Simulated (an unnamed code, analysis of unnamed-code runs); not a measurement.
# Moving an added electron between Cr sites in CrPO4 (Cmcm), part 2 of 3

Aim: the energy barrier that a trapped electron meets when it moves from one Cr atom to another one nearby in CrPO4 (Cmcm). The model is a cell of 96 host atoms.

unnamed code; plane-wave PAW DFT, PBEsol+U; relaxation of all atoms of a supercell at fixed charge in a uniform background; PAW set soft_1.

So far. Step 2 (The cell without the carrier): The largest displacement from an ideal site is 0.003 Å.

**3. The electron on the first site**

The nearest neighbour or neighbours of the site start displaced and the site's starting moment is changed by the carrier's spin, since a carrier doesn't trap itself in the undistorted lattice.

Contents of A.relax/input.yaml:

```yaml
crystal:
  lattice:
    - [-5.17847984, 7.79716018, 6.16009111]
    - [5.17847984, -7.79716015, 6.16009108]
    - [5.17847984, 7.79716015, -6.16009108]
  atoms:
    - { symbol: Cr, position: [0.000507, 0.000487, 0.00053], spin: 3.0 }
    - { symbol: Cr, position: [0.000505, 0.50048, 0.500537], spin: 3.0 }
    - { symbol: Cr, position: [0.250506, 0.250488, 0.500538], spin: 3.0 }
    - { symbol: Cr, position: [0.250512, 0.750486, 0.000548], spin: 3.0 }
[... 2 atom lines left out ...]
    - { symbol: Cr, position: [0.750499, 0.250472, 0.000534], spin: 3.0 }
    - { symbol: Cr, position: [0.75049, 0.750481, 0.500531], spin: 3.0 }
[... 2 atom lines left out ...]
    - { symbol: Cr, position: [0.250507, 0.250489, 0.000528], spin: -3.0 }
[... 1 atom line left out ...]
    - { symbol: Cr, position: [0.500506, 0.000495, 0.000558], spin: -3.0 }
    - { symbol: Cr, position: [0.500501, 0.500484, 0.500544], spin: -4.0 }
    - { symbol: Cr, position: [0.750515, 0.250494, 0.500548], spin: -3.0 }
[... 5 atom lines left out ...]
    - { symbol: P, position: [0.550207, 0.375506, 0.175236] }
[... 1 atom line left out ...]
    - { symbol: P, position: [0.800192, 0.125478, 0.175232] }
    - { symbol: P, position: [0.800188, 0.625482, 0.675225] }
    - { symbol: P, position: [0.200813, 0.375485, 0.325845] }
    - { symbol: P, position: [0.200819, 0.875486, 0.825854] }
    - { symbol: P, position: [0.450828, 0.125499, 0.325869] }
[... 5 atom lines left out ...]
    - { symbol: O, position: [0.140158, 0.252368, 0.142058] }
[... 1 atom line left out ...]
    - { symbol: O, position: [0.390165, 0.002377, 0.142086] }
    - { symbol: O, position: [0.383668, 0.502431, 0.650406] }
    - { symbol: O, position: [0.640165, 0.252371, 0.642077] }
[... 5 atom lines left out ...]
    - { symbol: O, position: [0.36088, 0.248609, 0.859015] }
[... 1 atom line left out ...]
    - { symbol: O, position: [0.617344, 0.49856, 0.350688] }
    - { symbol: O, position: [0.61085, 0.998593, 0.859017] }
    - { symbol: O, position: [0.860859, 0.248595, 0.359018] }
[... 4 atom lines left out ...]
    - { symbol: O, position: [0.360862, 0.502365, 0.112767] }
    - { symbol: O, position: [0.610857, 0.252372, 0.11278] }
    - { symbol: O, position: [0.617323, 0.767172, 0.619299] }
[... 1 atom line left out ...]
    - { symbol: O, position: [0.860863, 0.502368, 0.612774] }
[... 1 atom line left out ...]
    - { symbol: O, position: [0.140146, 0.998599, 0.888292] }
    - { symbol: O, position: [0.383668, 0.233787, 0.381778] }
    - { symbol: O, position: [0.390157, 0.748617, 0.888323] }
[... 1 atom line left out ...]
    - { symbol: O, position: [0.640172, 0.998629, 0.388327] }
[... 4 atom lines left out ...]
    - { symbol: O, position: [0.347238, 0.478279, 0.369508] }
    - { symbol: O, position: [0.356254, 0.97967, 0.877159] }
    - { symbol: O, position: [0.606264, 0.229668, 0.377144] }
[... 4 atom lines left out ...]
    - { symbol: O, position: [0.103094, 0.979662, 0.123954] }
[... 1 atom line left out ...]
    - { symbol: O, position: [0.353101, 0.729672, 0.123979] }
    - { symbol: O, position: [0.603114, 0.479687, 0.123983] }
[... 1 atom line left out ...]
    - { symbol: O, position: [0.853064, 0.229637, 0.123956] }
    - { symbol: O, position: [0.853063, 0.729628, 0.623933] }
[... 2 atom lines left out ...]
    - { symbol: O, position: [0.394768, 0.271361, 0.123956] }
[... 1 atom line left out ...]
    - { symbol: O, position: [0.644757, 0.021322, 0.123967] }
    - { symbol: O, position: [0.653765, 0.522705, 0.631601] }
[... 2 atom lines left out ...]
    - { symbol: O, position: [0.147926, 0.271328, 0.377121] }
    - { symbol: O, position: [0.147941, 0.771332, 0.877136] }
    - { symbol: O, position: [0.397949, 0.021342, 0.377147] }
[... 4 atom lines left out ...]
    - { symbol: O, position: [0.897916, 0.521304, 0.377119] }
total_charge: -1
basis:
  ecutwfc: 420
  xc_grid: 2
hamiltonian:
  xc: pbesol
  hubbard:
    sites: [{ species: Cr, l: d, u_eff: 4.5 }]
    projectors: ortho-atomic
  pseudopotentials: { kind: paw, paw: { folder: soft_1 }, xc_functional: pbe }
kpoints:
  mp_grid: { grid: [1, 1, 1] }
magnetization:
  spin_polarized: true
  initial_magnetization: -1
  spin_locking: { lock_magnetization: hard }
scf:
  occupations: { method: fermi_dirac, width: 0.01 }
  max_iter: 120
  lower_state_search: "off"
output:
  forces: true
relax:
  f_tol: 0.015
  max_steps: 70
  escape_saddle: false
checkpoint:
  write: "../A.relax.run"
  compress: false
  write_wavefunctions: true
  write_every: 100000
```

Command:

```bash
> dft run input.yaml --threads 4 --pin off --max-ram 17899MiB --backend cpu --events-out ev --progress --plain --runs-dir out
```

Numbers of over 12 decimals in the logs are rounded to 6 here.

Output:

```text
[...]
Crystal: 96 atoms, lattice volume = 994.915 Å³
Basis set: ecut = 420 eV, 19443 PW (Γ), exchange–correlation on 150×150×150 points (8 copies of the dense FFT grid, shifted against one another)
Bands: 441, of which v1, the nominal top of the filled ones, is band 345 counted from 1 (344 counted from 0)
Symmetry: 1 space group operations
[...]
k-points: 1
[...]
Starting moments: Σ|m| = 49 μB on 16 of 96 sites
[...]
SCF iter   1: F=—  HF=-101308.454909 eV  |F-HF|=—  |Δ(HF+E_count)|=         —  Δρ=5.53e-2 (↑5.29e-2 ↓5.53e-2)  dr2=1.05e2  dr2_m=5.26e0  M=-1.000 μB ∫|m|=59.576 μB  β_m=0.30  ethr=3.10e-3  ⟨swp⟩=6.0  Hψ=3724  notcnv=0  defer=46
[...]
SCF iter  13: F=-101314.680083 eV  HF=-101314.680083 eV  |F-HF|=7.45e-8  |Δ(HF+E_count)|=   2.88e-6  Δρ=1.27e-5 (↑8.24e-6 ↓1.27e-5)  dr2=2.32e-6  dr2_m=2.89e-7  M=-1.000 μB ∫|m|=52.488 μB  ethr=8.16e-10  ⟨swp⟩=3.0  Hψ=3053  notcnv=0
SCF 1 converged in 13 iterations: F = -101314.680083 eV  dr2 = 2.32e-6
[...]
relax step   1: F+E_penalty+E_count = -101314.68008322 eV  Δ(F+E_penalty+E_count) = +0.000e0 eV  max|allowed force component| = 3.298e0 eV/Å  Δτ_max = 0.0000 Å  (13 SCF iters, dr2 threshold 5.63e-6 eV, accepted)
[...]
relax step   2: F+E_penalty+E_count = -101315.11974052 eV  Δ(F+E_penalty+E_count) = -4.397e-1 eV  max|allowed force component| = 1.592e0 eV/Å  Δτ_max = 0.0368 Å  (6 SCF iters, dr2 threshold 1.00e-4 eV, accepted)
relax step   3: F+E_penalty+E_count = -101315.30119177 eV  Δ(F+E_penalty+E_count) = -1.815e-1 eV  max|allowed force component| = 2.086e-1 eV/Å  Δτ_max = 0.0427 Å  (7 SCF iters, dr2 threshold 1.00e-4 eV, accepted)
relax step   4: F+E_penalty+E_count = -101315.30515193 eV  Δ(F+E_penalty+E_count) = -3.960e-3 eV  max|allowed force component| = 6.509e-2 eV/Å  Δτ_max = 0.0054 Å  (6 SCF iters, dr2 threshold 2.72e-6 eV, accepted)
relax step   5: F+E_penalty+E_count = -101315.30657383 eV  Δ(F+E_penalty+E_count) = -1.422e-3 eV  max|allowed force component| = 4.926e-2 eV/Å  Δτ_max = 0.0037 Å  (8 SCF iters, dr2 threshold 2.65e-7 eV, accepted)
relax step   6: F+E_penalty+E_count = -101315.30686304 eV  Δ(F+E_penalty+E_count) = -2.892e-4 eV  max|allowed force component| = 1.681e-2 eV/Å  Δτ_max = 0.0019 Å  (6 SCF iters, dr2 threshold 2.36e-7 eV, accepted)
relax step   7: F+E_penalty+E_count = -101315.30660929 eV  Δ(F+E_penalty+E_count) = +2.538e-4 eV  max|allowed force component| = 3.748e-2 eV/Å  Δτ_max = 0.0039 Å  (8 SCF iters, rejected (line search))
SCF iter   1: F=—  HF=-101315.305739 eV  |F-HF|=—  |Δ(HF+E_count)|=         —  Δρ=1.94e-4 (↑1.81e-4 ↓1.94e-4)  dr2=4.11e-4  dr2_m=1.27e-4  M=-1.000 μB ∫|m|=52.442 μB  β_m=0.30  ethr=7.30e-7  ⟨swp⟩=4.0  Hψ=2042  notcnv=0  defer=184
[...]
SCF iter   7: F=-101315.306919 eV  HF=-101315.306919 eV  |F-HF|=2.44e-8  |Δ(HF+E_count)|=   2.92e-9  Δρ=1.88e-6 (↑1.14e-6 ↓1.88e-6)  dr2=5.79e-8  dr2_m=7.76e-9  M=-1.000 μB ∫|m|=52.439 μB  ethr=1.45e-11  ⟨swp⟩=4.5  Hψ=2535  notcnv=0
SCF 8 converged in 7 iterations: F = -101315.306919 eV  dr2 = 5.79e-8
relax step   8: F+E_penalty+E_count = -101315.30691873 eV  Δ(F+E_penalty+E_count) = -5.569e-5 eV  max|allowed force component| = 3.358e-3 eV/Å  Δτ_max = 0.0014 Å  (7 SCF iters, accepted)
NSCF: frozen V_eff on 1 k-points
[...]
SCF converged after 7 iterations
[...]
Magnetization: -1.0000 μB (344.0000 up, 345.0000 down)
Absolute magnetization: 52.5916 μB (∫|ρ↑−ρ↓|, with the PAW one-centre terms)
[...]
Per-site moments (μB) at R_I (Å): [(2.435913, 0.799038), (2.435915, 0.799039), (2.443896, 0.804343), [... 93 left out ...]
Free energy (F): -101315.306919 eV
[...]
Internal energy: -101315.306919 eV  (E = F + TS)
E sigma→0 (E₀):  -101315.306919 eV
Fermi energy:    9.140221 (↑ 8.430180, ↓ 9.140223) eV
[...]
--- Forces (eV/Å), atoms counted from 1 ---
  atom   1  Cr    -0.00001411    -0.00008278     0.00012695
  atom   2  Cr     0.00005856     0.00006445    -0.00009007
  [... 10 atoms left out ...]
  atom  13  Cr    -0.00006817    -0.00002739    -0.00003259
  atom  14  Cr     0.00001656     0.00005080     0.00007376
  [... 6 atoms left out ...]
  atom  21  P      0.00028228     0.00209438    -0.00249735
  [... 5 atoms left out ...]
  atom  27  P      0.00016424    -0.00208997     0.00256761
  [... 7 atoms left out ...]
  atom  35  O     -0.00179339     0.00042634     0.00028535
  [... 9 atoms left out ...]
  atom  45  O      0.00008379    -0.00109385     0.00031262
  [... 7 atoms left out ...]
  atom  53  O     -0.00187467    -0.00041227    -0.00027443
  [... 5 atoms left out ...]
  atom  59  O      0.00006736     0.00108054    -0.00034790
  [... 9 atoms left out ...]
  atom  69  O     -0.00003375     0.00106273    -0.00017398
  [... 13 atoms left out ...]
  atom  83  O     -0.00001147    -0.00110169     0.00015405
  [... 13 atoms left out ...]
  max |Σ_I F_I| component: 3.05e-6 eV/Å
--- Band table (eV) ---
[...]
Occupation matrices written to <dir>
--- Relaxed structure (8 steps of the walk, 7 accepted, 0 SCFs on fresh bases) ---
  F+E_penalty+E_count = -101315.30691873 eV   max|allowed force component| = 3.358e-3 eV/Å
  atoms:
    - { symbol: Cr, position: [0.000507, 0.000488, 0.000542] }
    - { symbol: Cr, position: [0.000508, 0.500488, 0.500542] }
    [... 10 atoms left out ...]
    - { symbol: Cr, position: [0.500508, 0.000489, 0.000542] }
    - { symbol: Cr, position: [0.500507, 0.500488, 0.500542] }
    [... 6 atoms left out ...]
    - { symbol: P, position: [0.556866, 0.380476, 0.175654] }
    [... 5 atoms left out ...]
    - { symbol: P, position: [0.444149, 0.119242, 0.324171] }
    [... 7 atoms left out ...]
    - { symbol: O, position: [0.387860, -0.002190, 0.140145] }
    [... 9 atoms left out ...]
    - { symbol: O, position: [0.624139, 0.503814, 0.355217] }
    [... 7 atoms left out ...]
    - { symbol: O, position: [0.613155, 0.252738, 0.110511] }
    [... 5 atoms left out ...]
    - { symbol: O, position: [0.376877, 0.231533, 0.380237] }
    [... 9 atoms left out ...]
    - { symbol: O, position: [0.600157, 0.225786, 0.376701] }
    [... 13 atoms left out ...]
    - { symbol: O, position: [0.400857, 0.276996, 0.126190] }
    [... 13 atoms left out ...]
```

It took 3.9 min on 4 threads of Arm Neoverse V1, shared host; peak memory 2.7 GiB.

Step by step:

```
step  energy less that of the first step (eV)  largest force component (eV/Å)
   1                                   0.0000                          3.2983
   2                                  -0.4397                          1.5918
   3                                  -0.6211                          0.2086
   4                                  -0.6251                          0.0651
   5                                  -0.6265                          0.0493
   6                                  -0.6268                          0.0168
   7                                  -0.6265                          0.0375
   8                                  -0.6268                          0.0034
```

Relaxation step 7 was tried and not accepted.

The atoms that moved most (Å):

```
atom      dx      dy      dz  length
 O67   0.000   0.071   0.033   0.078
 O86   0.000  -0.071  -0.033   0.078
 P22   0.006   0.016   0.069   0.072
 P27  -0.007  -0.017  -0.069   0.071
 P28   0.006  -0.016  -0.069   0.071
 P21  -0.007   0.016   0.069   0.071
 O54  -0.016   0.047   0.046   0.068
 O45   0.015   0.047   0.046   0.068
```

The moves above count from the input, in which the site's nearest neighbours were already displaced; the distances below compare with the cell without the carrier.

Distances from Cr14 without and with the electron:

```
atom  without (Å)  with (Å)
 O67         1.94      1.99
 O86         1.94      1.99
 O54         2.04      2.18
 O36         2.04      2.18
 O59         2.04      2.18
 O45         2.04      2.18
```

The largest changes of the moments are -0.58 μB on Cr14, -0.09 μB on Cr13 and -0.04 μB on Cr6. The largest part sits on the chosen site.

**4. The electron on the second site**

The same start is made on the second site, to get the end of the hop.

Contents of B.relax/input.yaml:

```yaml
crystal:
  lattice:
    - [-5.17847984, 7.79716018, 6.16009111]
    - [5.17847984, -7.79716015, 6.16009108]
    - [5.17847984, 7.79716015, -6.16009108]
  atoms:
    - { symbol: Cr, position: [0.000507, 0.000487, 0.00053], spin: 3.0 }
    - { symbol: Cr, position: [0.000505, 0.50048, 0.500537], spin: 3.0 }
[... 18 atom lines left out ...]
    - { symbol: P, position: [0.550207, 0.375506, 0.175236] }
[... 5 atom lines left out ...]
    - { symbol: P, position: [0.450828, 0.125499, 0.325869] }
[... 17 atom lines left out ...]
    - { symbol: O, position: [0.610856, 0.498608, 0.359021] }
[... 13 atom lines left out ...]
    - { symbol: O, position: [0.390156, 0.248608, 0.388315] }
[... 9 atom lines left out ...]
    - { symbol: O, position: [0.606264, 0.229668, 0.377144] }
[... 13 atom lines left out ...]
    - { symbol: O, position: [0.394768, 0.271361, 0.123956] }
[... 12 atom lines left out ...]
    - { symbol: O, position: [0.897916, 0.521304, 0.377119] }
total_charge: -1
basis:
  ecutwfc: 420
  xc_grid: 2
hamiltonian:
  xc: pbesol
  hubbard:
    sites: [{ species: Cr, l: d, u_eff: 4.5 }]
    projectors: ortho-atomic
  pseudopotentials: { kind: paw, paw: { folder: soft_1 }, xc_functional: pbe }
kpoints:
  mp_grid: { grid: [1, 1, 1] }
magnetization:
  spin_polarized: true
  initial_magnetization: -1
  spin_locking: { lock_magnetization: hard }
scf:
  occupations: { method: fermi_dirac, width: 0.01 }
  max_iter: 120
  lower_state_search: "off"
output:
  forces: true
relax:
  f_tol: 0.015
  max_steps: 70
  escape_saddle: false
checkpoint:
  write: "../B.relax.run"
  compress: false
  write_wavefunctions: true
  write_every: 100000
```

Output:

```text
[...]
Crystal: 96 atoms, lattice volume = 994.915 Å³
Basis set: ecut = 420 eV, 19443 PW (Γ), exchange–correlation on 150×150×150 points (8 copies of the dense FFT grid, shifted against one another)
Bands: 441, of which v1, the nominal top of the filled ones, is band 345 counted from 1 (344 counted from 0)
Symmetry: 1 space group operations
[...]
k-points: 1
[...]
Starting moments: Σ|m| = 49 μB on 16 of 96 sites
[...]
SCF iter   1: F=—  HF=-101308.455051 eV  |F-HF|=—  |Δ(HF+E_count)|=         —  Δρ=5.53e-2 (↑5.29e-2 ↓5.53e-2)  dr2=1.05e2  dr2_m=5.26e0  M=-1.000 μB ∫|m|=59.577 μB  β_m=0.30  ethr=3.10e-3  ⟨swp⟩=6.0  Hψ=3726  notcnv=0  defer=46
[...]
F+E_penalty+E_count = -101315.30691876 eV   max|allowed force component| = 3.335e-3 eV/Å
  atoms:
    - { symbol: Cr, position: [0.000507, 0.000488, 0.000542] }
    - { symbol: Cr, position: [0.000508, 0.500489, 0.500542] }
[...]
- { symbol: Cr, position: [0.500508, 0.000489, 0.000543] }
    - { symbol: Cr, position: [0.500507, 0.500488, 0.500542] }
[...]
- { symbol: P, position: [0.556866, 0.381735, 0.176913] }
[...]
- { symbol: P, position: [0.444149, 0.120500, 0.325430] }
[...]
- { symbol: O, position: [0.376877, -0.002838, 0.145866] }
[...]
- { symbol: O, position: [0.613155, 0.503167, 0.360940] }
[...]
- { symbol: O, position: [0.624139, 0.269445, 0.120848] }
    [... 5 atoms left out ...]
    - { symbol: O, position: [0.387860, 0.248238, 0.390572] }
    [... 9 atoms left out ...]
    - { symbol: O, position: [0.600158, 0.223980, 0.374894] }
    [... 13 atoms left out ...]
    - { symbol: O, position: [0.400858, 0.275190, 0.124383] }
    [... 13 atoms left out ...]
[key lines of the parts left out:]
SCF converged after 7 iterations
Magnetization: -1.0000 μB (344.0000 up, 345.0000 down)
Free energy (F): -101315.306919 eV
Fermi energy:    9.140227 (↑ 8.430184, ↓ 9.140229) eV
```

Wall time 3.8 min (4 threads); peak memory 2.7 GiB; 15 min of CPU time.

Distances from Cr13 without and with the electron:

```
atom  without (Å)  with (Å)
 O68         1.94      1.99
 O85         1.94      1.99
 O35         2.04      2.18
 O60         2.04      2.18
 O53         2.04      2.18
 O46         2.04      2.18
```

The largest changes of the moments are -0.58 μB on Cr13, -0.09 μB on Cr14 and -0.04 μB on Cr6. The largest part sits on the chosen site.

[end of part 2 of 3]

[Logs are printed without paths, hosts, clocks, repeated set-up lines and the standing remarks that a program may print on its own settings, such as how far it seeks lower states.]

[Hosts, paths, dates, database ids (printed as entryN), source tags and the programs' standing remarks are cut or masked in the printed files.]
